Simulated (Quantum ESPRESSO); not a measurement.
# BP (F-43m): phonons against volume, part 5 of 9

Aim: how the vibrations of BP shift with volume, and the expansion that follows.

Experimental results on record:
- volume expansion coefficient 9.6 1e-6/K near room temperature (given in “Thermal expansion coefficients of high thermal conducting BAs and BP materials (three times its linear coefficient)”, 2019, arxiv:1906.04101)

Quantum ESPRESSO 7.5; DFT LDA, scalar-relativistic, plane waves, GBRV ultrasoft pseudopotentials.

So far. Step 4 (Ground state at this cell): On a basis chosen for the relaxed cell the pressure is -0.013 GPa, small enough for phonons. Step 5 (Born charges and dielectric tensor): The Born charges sum to zero within 0.0031 e; the rest is removed before use. Acoustic frequencies in this log differ from zero by the error of the sum rule, which ph.x does not impose.

## 6. Forces on a displaced cell

One atom (for the harmonic constants) or a pair of atoms (for the cubic ones) is moved by a few hundredths of an ångström; the forces on all atoms give a column of force constants. The threshold is tight because the forces are small.

System of this step: BP. The cell holds 54 atoms: 27 B and 27 P. Its edges and angles: a = 9.532 Å, b = 9.532 Å, c = 9.532 Å, α = 60.0°, β = 60.0°, γ = 60.0°. It derives from BP, repeated 3×3×3.

disp-00002.in

```
 &control
    calculation='scf',
    prefix='x',
    outdir='./tmp',
    pseudo_dir='./pseudo',
    tprnfor=.true.,
    disk_io='none',
 /
 &system
    ibrav=0,
    nat=54,
    ntyp=2,
    ecutwfc=40.0,
    ecutrho=240.0,
    occupations='fixed',
    nbnd=110,
 /
 &electrons
    conv_thr=1.0d-11,
    mixing_beta=0.7,
    electron_maxstep=100,
 /
ATOMIC_SPECIES
 B      10.8100  B.upf
 P      30.9738  P.upf
CELL_PARAMETERS angstrom
     0.000000000    6.739888812    6.739888812
     6.739888812    0.000000000    6.739888812
     6.739888812    6.739888812    0.000000000
ATOMIC_POSITIONS crystal
 B      0.000000000   0.000000000   0.000000000
 B      0.333333333   0.000000000   0.000000000
 B      0.666666667   0.000000000   0.000000000
 B      0.000000000   0.333333333   0.000000000
 B      0.333333333   0.333333333   0.000000000
 B      0.666666667   0.333333333   0.000000000
 B      0.000000000   0.666666667   0.000000000
 B      0.333333333   0.666666667   0.000000000
 B      0.666666667   0.666666667   0.000000000
 B      0.000000000   0.000000000   0.333333333
 B      0.333333333   0.000000000   0.333333333
 B      0.666666667   0.000000000   0.333333333
 B      0.000000000   0.333333333   0.333333333
 B      0.333333333   0.333333333   0.333333333
 B      0.666666667   0.333333333   0.333333333
 B      0.000000000   0.666666667   0.333333333
 B      0.333333333   0.666666667   0.333333333
 B      0.666666667   0.666666667   0.333333333
 B      0.000000000   0.000000000   0.666666667
 B      0.333333333   0.000000000   0.666666667
 B      0.666666667   0.000000000   0.666666667
 B      0.000000000   0.333333333   0.666666667
 B      0.333333333   0.333333333   0.666666667
 B      0.666666667   0.333333333   0.666666667
 B      0.000000000   0.666666667   0.666666667
 B      0.333333333   0.666666667   0.666666667
 B      0.666666667   0.666666667   0.666666667
 P      0.085431608   0.083333333   0.083333333
 P      0.416666667   0.083333333   0.083333333
 P      0.750000000   0.083333333   0.083333333
 P      0.083333333   0.416666667   0.083333333
 P      0.416666667   0.416666667   0.083333333
 P      0.750000000   0.416666667   0.083333333
 P      0.083333333   0.750000000   0.083333333
 P      0.416666667   0.750000000   0.083333333
 P      0.750000000   0.750000000   0.083333333
 P      0.083333333   0.083333333   0.416666667
 P      0.416666667   0.083333333   0.416666667
 P      0.750000000   0.083333333   0.416666667
 P      0.083333333   0.416666667   0.416666667
 P      0.416666667   0.416666667   0.416666667
 P      0.750000000   0.416666667   0.416666667
 P      0.083333333   0.750000000   0.416666667
 P      0.416666667   0.750000000   0.416666667
 P      0.750000000   0.750000000   0.416666667
 P      0.083333333   0.083333333   0.750000000
 P      0.416666667   0.083333333   0.750000000
 P      0.750000000   0.083333333   0.750000000
 P      0.083333333   0.416666667   0.750000000
 P      0.416666667   0.416666667   0.750000000
 P      0.750000000   0.416666667   0.750000000
 P      0.083333333   0.750000000   0.750000000
 P      0.416666667   0.750000000   0.750000000
 P      0.750000000   0.750000000   0.750000000
K_POINTS automatic
 3 3 3 0 0 0
```

The run is started by

```
$ OMP_NUM_THREADS=1 mpirun -n 4 pw.x -nk 4 -in disp-00002.in > disp-00002.out
```

What it wrote:

```text
[banner, memory and clock lines left out]
Program PWSCF v.7.5

     Message from routine setup:
     using ibrav=0 with symmetry is DISCOURAGED, use correct ibrav instead

     G-vector sticks info

     bravais-lattice index     =            0
     lattice parameter (alat)  =      18.0122  a.u.
     unit-cell volume          =    4132.2329 (a.u.)^3
     number of atoms/cell      =           54
     number of atomic types    =            2
     number of electrons       =       216.00
     number of Kohn-Sham states=          110
     kinetic-energy cutoff     =      40.0000  Ry
     charge density cutoff     =     240.0000  Ry
     scf convergence threshold =      1.0E-11
     mixing beta               =       0.7000
     number of iterations used =            8  plain     mixing
     Exchange-correlation=  SLA  PZ   NOGX NOGC
                           (   1   1   0   0   0   0   0)

     celldm(1)=  18.012193  celldm(2)=   0.000000  celldm(3)=   0.000000
     celldm(4)=   0.000000  celldm(5)=   0.000000  celldm(6)=   0.000000

     crystal axes: (cart. coord. in units of alat)
               a(1) = (   0.000000   0.707107   0.707107 )
               a(2) = (   0.707107   0.000000   0.707107 )
               a(3) = (   0.707107   0.707107   0.000000 )

     reciprocal axes: (cart. coord. in units 2 pi/alat)
               b(1) = ( -0.707107  0.707107  0.707107 )
               b(2) = (  0.707107 -0.707107  0.707107 )
               b(3) = (  0.707107  0.707107 -0.707107 )

     PseudoPot. # 1 for B  read from file:
     ./pseudo/B.upf
     Pseudo is Ultrasoft + core correction, Zval =  3.0
     Using radial grid of  781 points,  4 beta functions with:
                l(1) =   0
                l(2) =   0
                l(3) =   1
                l(4) =   1
     Q(r) pseudized with  8 coefficients,  rinner =    1.100   1.100   1.100

     PseudoPot. # 2 for P  read from file:
     ./pseudo/P.upf
     Pseudo is Ultrasoft + core correction, Zval =  5.0
     Using radial grid of  903 points,  6 beta functions with:
                l(1) =   0
                l(2) =   0
                l(3) =   1
                l(4) =   1
                l(5) =   2
                l(6) =   2
     Q(r) pseudized with  8 coefficients,  rinner =    1.300   1.300   1.300
                                                       1.300   1.300

     atomic species   valence    mass     pseudopotential
     B                 3.00    10.81000     B ( 1.00)
     P                 5.00    30.97380     P ( 1.00)

      2 Sym. Ops. (no inversion) found

   Cartesian axes

     site n.     atom                  positions (alat units)
         1        B      tau(   1) = (   0.0000000   0.0000000   0.0000000  )
         2        B      tau(   2) = (   0.0000000   0.2357023   0.2357023  )
         3        B      tau(   3) = (   0.0000000   0.4714045   0.4714045  )
         4        B      tau(   4) = (   0.2357023   0.0000000   0.2357023  )
         5        B      tau(   5) = (   0.2357023   0.2357023   0.4714045  )
         6        B      tau(   6) = (   0.2357023   0.4714045   0.7071068  )
         7        B      tau(   7) = (   0.4714045   0.0000000   0.4714045  )
         8        B      tau(   8) = (   0.4714045   0.2357023   0.7071068  )
         9        B      tau(   9) = (   0.4714045   0.4714045   0.9428090  )
        10        B      tau(  10) = (   0.2357023   0.2357023   0.0000000  )
        11        B      tau(  11) = (   0.2357023   0.4714045   0.2357023  )
        12        B      tau(  12) = (   0.2357023   0.7071068   0.4714045  )
        13        B      tau(  13) = (   0.4714045   0.2357023   0.2357023  )
        14        B      tau(  14) = (   0.4714045   0.4714045   0.4714045  )
        15        B      tau(  15) = (   0.4714045   0.7071068   0.7071068  )
        16        B      tau(  16) = (   0.7071068   0.2357023   0.4714045  )
[...]
20        B      tau(  20) = (   0.4714045   0.7071068   0.2357023  )
        21        B      tau(  21) = (   0.4714045   0.9428090   0.4714045  )
        22        B      tau(  22) = (   0.7071068   0.4714045   0.2357023  )
        23        B      tau(  23) = (   0.7071068   0.7071068   0.4714045  )
        24        B      tau(  24) = (   0.7071068   0.9428090   0.7071068  )
        25        B      tau(  25) = (   0.9428090   0.4714045   0.4714045  )
        26        B      tau(  26) = (   0.9428090   0.7071068   0.7071068  )
        27        B      tau(  27) = (   0.9428090   0.9428090   0.9428090  )
        28        P      tau(  28) = (   0.1178511   0.1193348   0.1193348  )
        29        P      tau(  29) = (   0.1178511   0.3535534   0.3535534  )
        30        P      tau(  30) = (   0.1178511   0.5892557   0.5892557  )
        31        P      tau(  31) = (   0.3535534   0.1178511   0.3535534  )
        32        P      tau(  32) = (   0.3535534   0.3535534   0.5892557  )
        33        P      tau(  33) = (   0.3535534   0.5892557   0.8249579  )
        34        P      tau(  34) = (   0.5892557   0.1178511   0.5892557  )
        35        P      tau(  35) = (   0.5892557   0.3535534   0.8249579  )
        36        P      tau(  36) = (   0.5892557   0.5892557   1.0606602  )
        37        P      tau(  37) = (   0.3535534   0.3535534   0.1178511  )
        38        P      tau(  38) = (   0.3535534   0.5892557   0.3535534  )
        39        P      tau(  39) = (   0.3535534   0.8249579   0.5892557  )
        40        P      tau(  40) = (   0.5892557   0.3535534   0.3535534  )
        41        P      tau(  41) = (   0.5892557   0.5892557   0.5892557  )
        42        P      tau(  42) = (   0.5892557   0.8249579   0.8249579  )
        43        P      tau(  43) = (   0.8249579   0.3535534   0.5892557  )
[...]
47        P      tau(  47) = (   0.5892557   0.8249579   0.3535534  )
        48        P      tau(  48) = (   0.5892557   1.0606602   0.5892557  )
        49        P      tau(  49) = (   0.8249579   0.5892557   0.3535534  )
        50        P      tau(  50) = (   0.8249579   0.8249579   0.5892557  )
        51        P      tau(  51) = (   0.8249579   1.0606602   0.8249579  )
        52        P      tau(  52) = (   1.0606602   0.5892557   0.5892557  )
        53        P      tau(  53) = (   1.0606602   0.8249579   0.8249579  )
        54        P      tau(  54) = (   1.0606602   1.0606602   1.0606602  )

     number of k points=    10
                       cart. coord. in units 2pi/alat
        k(    1) = (   0.0000000   0.0000000   0.0000000), wk =   0.0740741
[...]
iteration # 11     ecut=    40.00 Ry     beta= 0.70
     Davidson diagonalization with overlap
     ethr =  7.05E-10,  avg # of iterations =  4.6

     total energy              =    -594.27933684 Ry
     estimated scf accuracy    <       0.00000040 Ry

     iteration # 12     ecut=    40.00 Ry     beta= 0.70
     Davidson diagonalization with overlap
     ethr =  1.83E-10,  avg # of iterations =  3.0

     total energy              =    -594.27933678 Ry
     estimated scf accuracy    <       0.00000028 Ry

     iteration # 13     ecut=    40.00 Ry     beta= 0.70
     Davidson diagonalization with overlap
     ethr =  1.32E-10,  avg # of iterations =  2.0

     total energy              =    -594.27933676 Ry
     estimated scf accuracy    <       0.00000010 Ry

     iteration # 14     ecut=    40.00 Ry     beta= 0.70
     Davidson diagonalization with overlap
     ethr =  4.69E-11,  avg # of iterations =  2.9

     total energy              =    -594.27933677 Ry
     estimated scf accuracy    <       0.00000001 Ry

     iteration # 15     ecut=    40.00 Ry     beta= 0.70
     Davidson diagonalization with overlap
     ethr =  4.83E-12,  avg # of iterations =  5.8

     total energy              =    -594.27933677 Ry
     estimated scf accuracy    <          6.4E-09 Ry

     iteration # 16     ecut=    40.00 Ry     beta= 0.70
     Davidson diagonalization with overlap
     ethr =  2.96E-12,  avg # of iterations =  2.0

     total energy              =    -594.27933677 Ry
     estimated scf accuracy    <          1.4E-09 Ry

     iteration # 17     ecut=    40.00 Ry     beta= 0.70
     Davidson diagonalization with overlap
     ethr =  6.48E-13,  avg # of iterations =  6.1

     total energy              =    -594.27933678 Ry
     estimated scf accuracy    <          4.8E-11 Ry

     iteration # 18     ecut=    40.00 Ry     beta= 0.70
     Davidson diagonalization with overlap
     ethr =  1.00E-13,  avg # of iterations =  5.6

     total energy              =    -594.27933678 Ry
     estimated scf accuracy    <          6.5E-11 Ry

     iteration # 19     ecut=    40.00 Ry     beta= 0.70
     Davidson diagonalization with overlap
     ethr =  1.00E-13,  avg # of iterations =  1.0

     End of self-consistent calculation

          k = 0.0000 0.0000 0.0000 ( 17573 PWs)   bands (ev):

    -6.2456  -4.2906  -4.2813  -4.2796  -4.2796  -4.2796  -4.2796  -4.2779
    -4.2692  -3.6016  -3.5944  -3.5934  -3.5934  -3.5924  -3.5851  -1.6935
    -1.6864  -1.6858  -1.6847  -1.6842  -1.6834  -1.6834  -1.6826  -1.6821
    -1.6810  -1.6805  -1.6735   1.5232   1.5368   1.5388   1.5390   1.5396
     1.5398   1.5398   1.5399   1.5405   1.5407   1.5427   1.5559   2.5719
     2.5756   2.5795   2.5796   2.5797   2.5797   2.5835   2.5872   2.8762
     2.8781   2.8826   2.8841   2.8845   2.8850   2.8850   2.8856   2.8859
     2.8876   2.8923   2.8940   3.8312   3.8370   3.8389   3.8389   3.8408
     3.8467   5.8326   5.8398   5.8406   5.8425   5.8431   5.8432   5.8432
     5.8433   5.8439   5.8457   5.8465   5.8534   6.2842   6.2880   6.2917
     6.2927   6.2934   6.2938   6.2938   6.2942   6.2948   6.2959   6.2998
     6.3038   7.9049   7.9220   7.9240   7.9242   7.9267   7.9270   7.9272
     7.9272   7.9273   7.9273   7.9275   7.9278   7.9302   7.9304   7.9327
     7.9502   9.4140   9.4197   9.4257  10.7177  10.7236

          k = 0.2357 0.2357-0.2357 ( 17628 PWs)   bands (ev):

    -6.0182  -5.3462  -4.4803  -4.4756  -4.4713  -4.2478  -4.2433  -4.2387
    -3.6779  -3.6739  -3.6700  -3.0742  -2.7301  -2.7266  -2.7234  -2.5944
    -2.5902  -2.5859  -1.6732  -1.6683  -1.6678  -1.6674  -1.6669  -1.6621
[...]
8.4234   8.4311   9.0554   9.0640  11.0783  11.0849

          k = 0.4714 0.0000-0.0000 ( 17646 PWs)   bands (ev):

[...]
8.4920   8.4949   8.4978   8.5027  10.5831  11.2151

          k =-0.0000-0.4714 0.4714 ( 17690 PWs)   bands (ev):

[...]
7.8503   8.1954   8.1956   9.0829  10.9154  11.9318

          k =-0.2357 0.2357 0.2357 ( 17628 PWs)   bands (ev):

[...]
8.4263   8.4308   9.0592   9.0643  11.0817  11.0857

          k = 0.2357 0.2357 0.2357 ( 17628 PWs)   bands (ev):

[...]
8.4236   8.4280   9.0551   9.0599  11.0813  11.0818

          k =-0.0000 0.4714 0.0000 ( 17646 PWs)   bands (ev):

[...]
8.4938   8.4952   8.4969   8.5046  10.5831  11.2151

          k =-0.0000-0.4714-0.4714 ( 17690 PWs)   bands (ev):

[...]
7.8503   8.1912   8.1999   9.0828  10.9155  11.9367

          k =-0.4714-0.0000-0.4714 ( 17690 PWs)   bands (ev):

[...]
7.8478   8.1942   8.1995   9.0791  10.9141  11.9312

          k = 0.4714 0.0000-0.4714 ( 17690 PWs)   bands (ev):

[...]
1.8845   1.8876   2.2887   2.2936   2.9451   2.9456   2.9485   2.9529
     3.4006   3.4053   3.5582   4.0997   4.1013   4.1046   4.1055   4.3330
     4.3381   4.3773   4.4895   4.4932   4.6232   4.7298   4.7324   5.0741
     5.0775   5.2174   5.2215   5.2235   5.2274   5.3205   5.3254   5.3332
     5.3436   5.3505   5.3519   5.3537   5.4159   5.4176   5.4188   5.4204
     6.0077   6.0105   6.1227   6.1287   6.2876   6.2945   6.4900   6.4926
     6.5642   6.5713   6.5723   6.5752   6.7927   7.1057   7.1090   7.1103
     7.1148   7.3394   7.3464   7.4358   7.7005   7.7090   7.8010   7.8085
     7.8530   8.1915   8.1966   9.0866  10.9169  11.9325

     highest occupied, lowest unoccupied level (ev):     9.4257   10.5831

!    total energy              =    -594.27933678 Ry
     estimated scf accuracy    <          9.3E-12 Ry

     The total energy is the sum of the following terms:
     one-electron contribution =     188.29261668 Ry
     hartree contribution      =      33.28127892 Ry
     xc contribution           =    -243.66600147 Ry
     ewald contribution        =    -572.18723090 Ry

     convergence has been achieved in  19 iterations

     Forces acting on atoms (cartesian axes, Ry/au):

     atom    1 type  1   force =     0.00254988    0.00394108    0.00394108
     atom    2 type  1   force =    -0.00291424    0.00423918    0.00423918
     atom    3 type  1   force =    -0.00000069    0.00006908    0.00006908
     atom    4 type  1   force =    -0.00002518    0.00137141    0.00135059
     atom    5 type  1   force =    -0.00002212   -0.00009661   -0.00006267
     atom    6 type  1   force =     0.00002253   -0.00006215   -0.00009438
     atom    7 type  1   force =     0.00003394    0.00023215    0.00003772
     atom    8 type  1   force =     0.00000214   -0.00007522   -0.00007105
     atom    9 type  1   force =    -0.00003085    0.00003561    0.00023295
     atom   10 type  1   force =    -0.00002518    0.00135059    0.00137141
     atom   11 type  1   force =    -0.00002212   -0.00006267   -0.00009661
     atom   12 type  1   force =     0.00002253   -0.00009438   -0.00006215
     atom   13 type  1   force =    -0.00007243   -0.00002318   -0.00002318
     atom   14 type  1   force =     0.00000018   -0.00002226   -0.00002226
     atom   15 type  1   force =     0.00007201   -0.00002377   -0.00002377
     atom   16 type  1   force =    -0.00007185   -0.00000124    0.00001029
[...]
atom   47 type  2   force =    -0.00030671   -0.00034815    0.00026050
     atom   48 type  2   force =     0.00000002    0.00008792    0.00008836
     atom   49 type  2   force =     0.00000413   -0.00004549   -0.00004940
     atom   50 type  2   force =    -0.00000056    0.00001976    0.00004905
     atom   51 type  2   force =    -0.00000057    0.00004834    0.00002022
     atom   52 type  2   force =     0.00007942    0.00000831    0.00000831
     atom   53 type  2   force =    -0.00000057    0.00001998    0.00001998
     atom   54 type  2   force =    -0.00007932    0.00000923    0.00000923

     Total force =     0.020525     Total SCF correction =     0.000002
     Message from routine punch:
     Nothing written, as per user request (disk_io='none')
```

Run time: 5.8 min. Hardware: 4 MPI ranks of Intel Xeon 6975P-C (Granite Rapids), shared host; 23 min of CPU time.

Numbers from this step:

| Item | Value |
| --- | --- |
| gap on the k-mesh | 1.157 eV |

Force (size) by element, in eV/Å:

```
element  atoms   mean  spread (r.m.s.)  least  largest
      B     27  0.018            0.043  0.000    0.171
      P     27  0.026            0.086  0.001    0.462
```

The atoms with the largest values:

```
atom       x, y, z (Å)           force (eV/Å)
 P28  1.12, 1.14, 1.14  0.010, -0.327, -0.327
  B2  0.00, 2.25, 2.25   -0.075, 0.109, 0.109
  B1  0.00, 0.00, 0.00    0.066, 0.101, 0.101
  B4  2.25, 0.00, 2.25   -0.001, 0.035, 0.035
 B10  2.25, 2.25, 0.00   -0.001, 0.035, 0.035
 P29  1.12, 3.37, 3.37   -0.007, 0.022, 0.022
 P30  1.12, 5.62, 5.62    0.007, 0.021, 0.021
 P31  3.37, 1.12, 3.37   0.015, -0.016, 0.013
```

At this level the gap is 1.16 eV on the k-mesh of the self-consistent run, which can miss the band edges.

## 7. Forces on a displaced cell

One atom (for the harmonic constants) or a pair of atoms (for the cubic ones) is moved by a few hundredths of an ångström; the forces on all atoms give a column of force constants. The threshold is tight because the forces are small.

disp-00001.in, as its differences from disp-00002.in of step 6:

```diff
@@ -30,3 +30,3 @@
 ATOMIC_POSITIONS crystal
- B      0.000000000   0.000000000   0.000000000
+ B      0.002098274   0.000000000   0.000000000
  B      0.333333333   0.000000000   0.000000000
@@ -57,3 +57,3 @@
  B      0.666666667   0.666666667   0.666666667
- P      0.085431608   0.083333333   0.083333333
+ P      0.083333333   0.083333333   0.083333333
  P      0.416666667   0.083333333   0.083333333
```

The run is started by

```
$ OMP_NUM_THREADS=1 mpirun -n 4 pw.x -nk 4 -in disp-00001.in > disp-00001.out
```

What it wrote:

```text
[banner, memory and clock lines left out]
Program PWSCF v.7.5

     Message from routine setup:
     using ibrav=0 with symmetry is DISCOURAGED, use correct ibrav instead

     G-vector sticks info

     bravais-lattice index     =            0
     lattice parameter (alat)  =      18.0122  a.u.
     unit-cell volume          =    4132.2329 (a.u.)^3
     number of atoms/cell      =           54
     number of atomic types    =            2
     number of electrons       =       216.00
[...]
atom    1 type  1   force =    -0.00043338   -0.01118536   -0.01118536
     atom    2 type  1   force =     0.00029943    0.00041337    0.00041337
     atom    3 type  1   force =    -0.00029693    0.00039670    0.00039670
[...]
atom   53 type  2   force =     0.00009332   -0.00002328   -0.00002328
     atom   54 type  2   force =     0.00000007   -0.00002229   -0.00002229

     Total force =     0.018529     Total SCF correction =     0.000003
     Message from routine punch:
     Nothing written, as per user request (disk_io='none')
[key lines of the parts left out:]
!    total energy              =    -594.27938016 Ry
convergence has been achieved in  17 iterations
```

Run time: 6 min. Hardware: 4 MPI ranks.

(Continued in part 6 of 9.)

[Logs are printed without paths, hosts, clocks, repeated set-up lines and the standing remarks that a program may print on its own settings, such as how far it seeks lower states.]

[Hosts, paths, dates, database ids (printed as entryN), source tags and the programs' standing remarks are cut or masked in the printed files.]

[A step with changed settings may run another functional than the one named; its input shows which.]

[Of the runs on displaced cells, only some may be shown.]
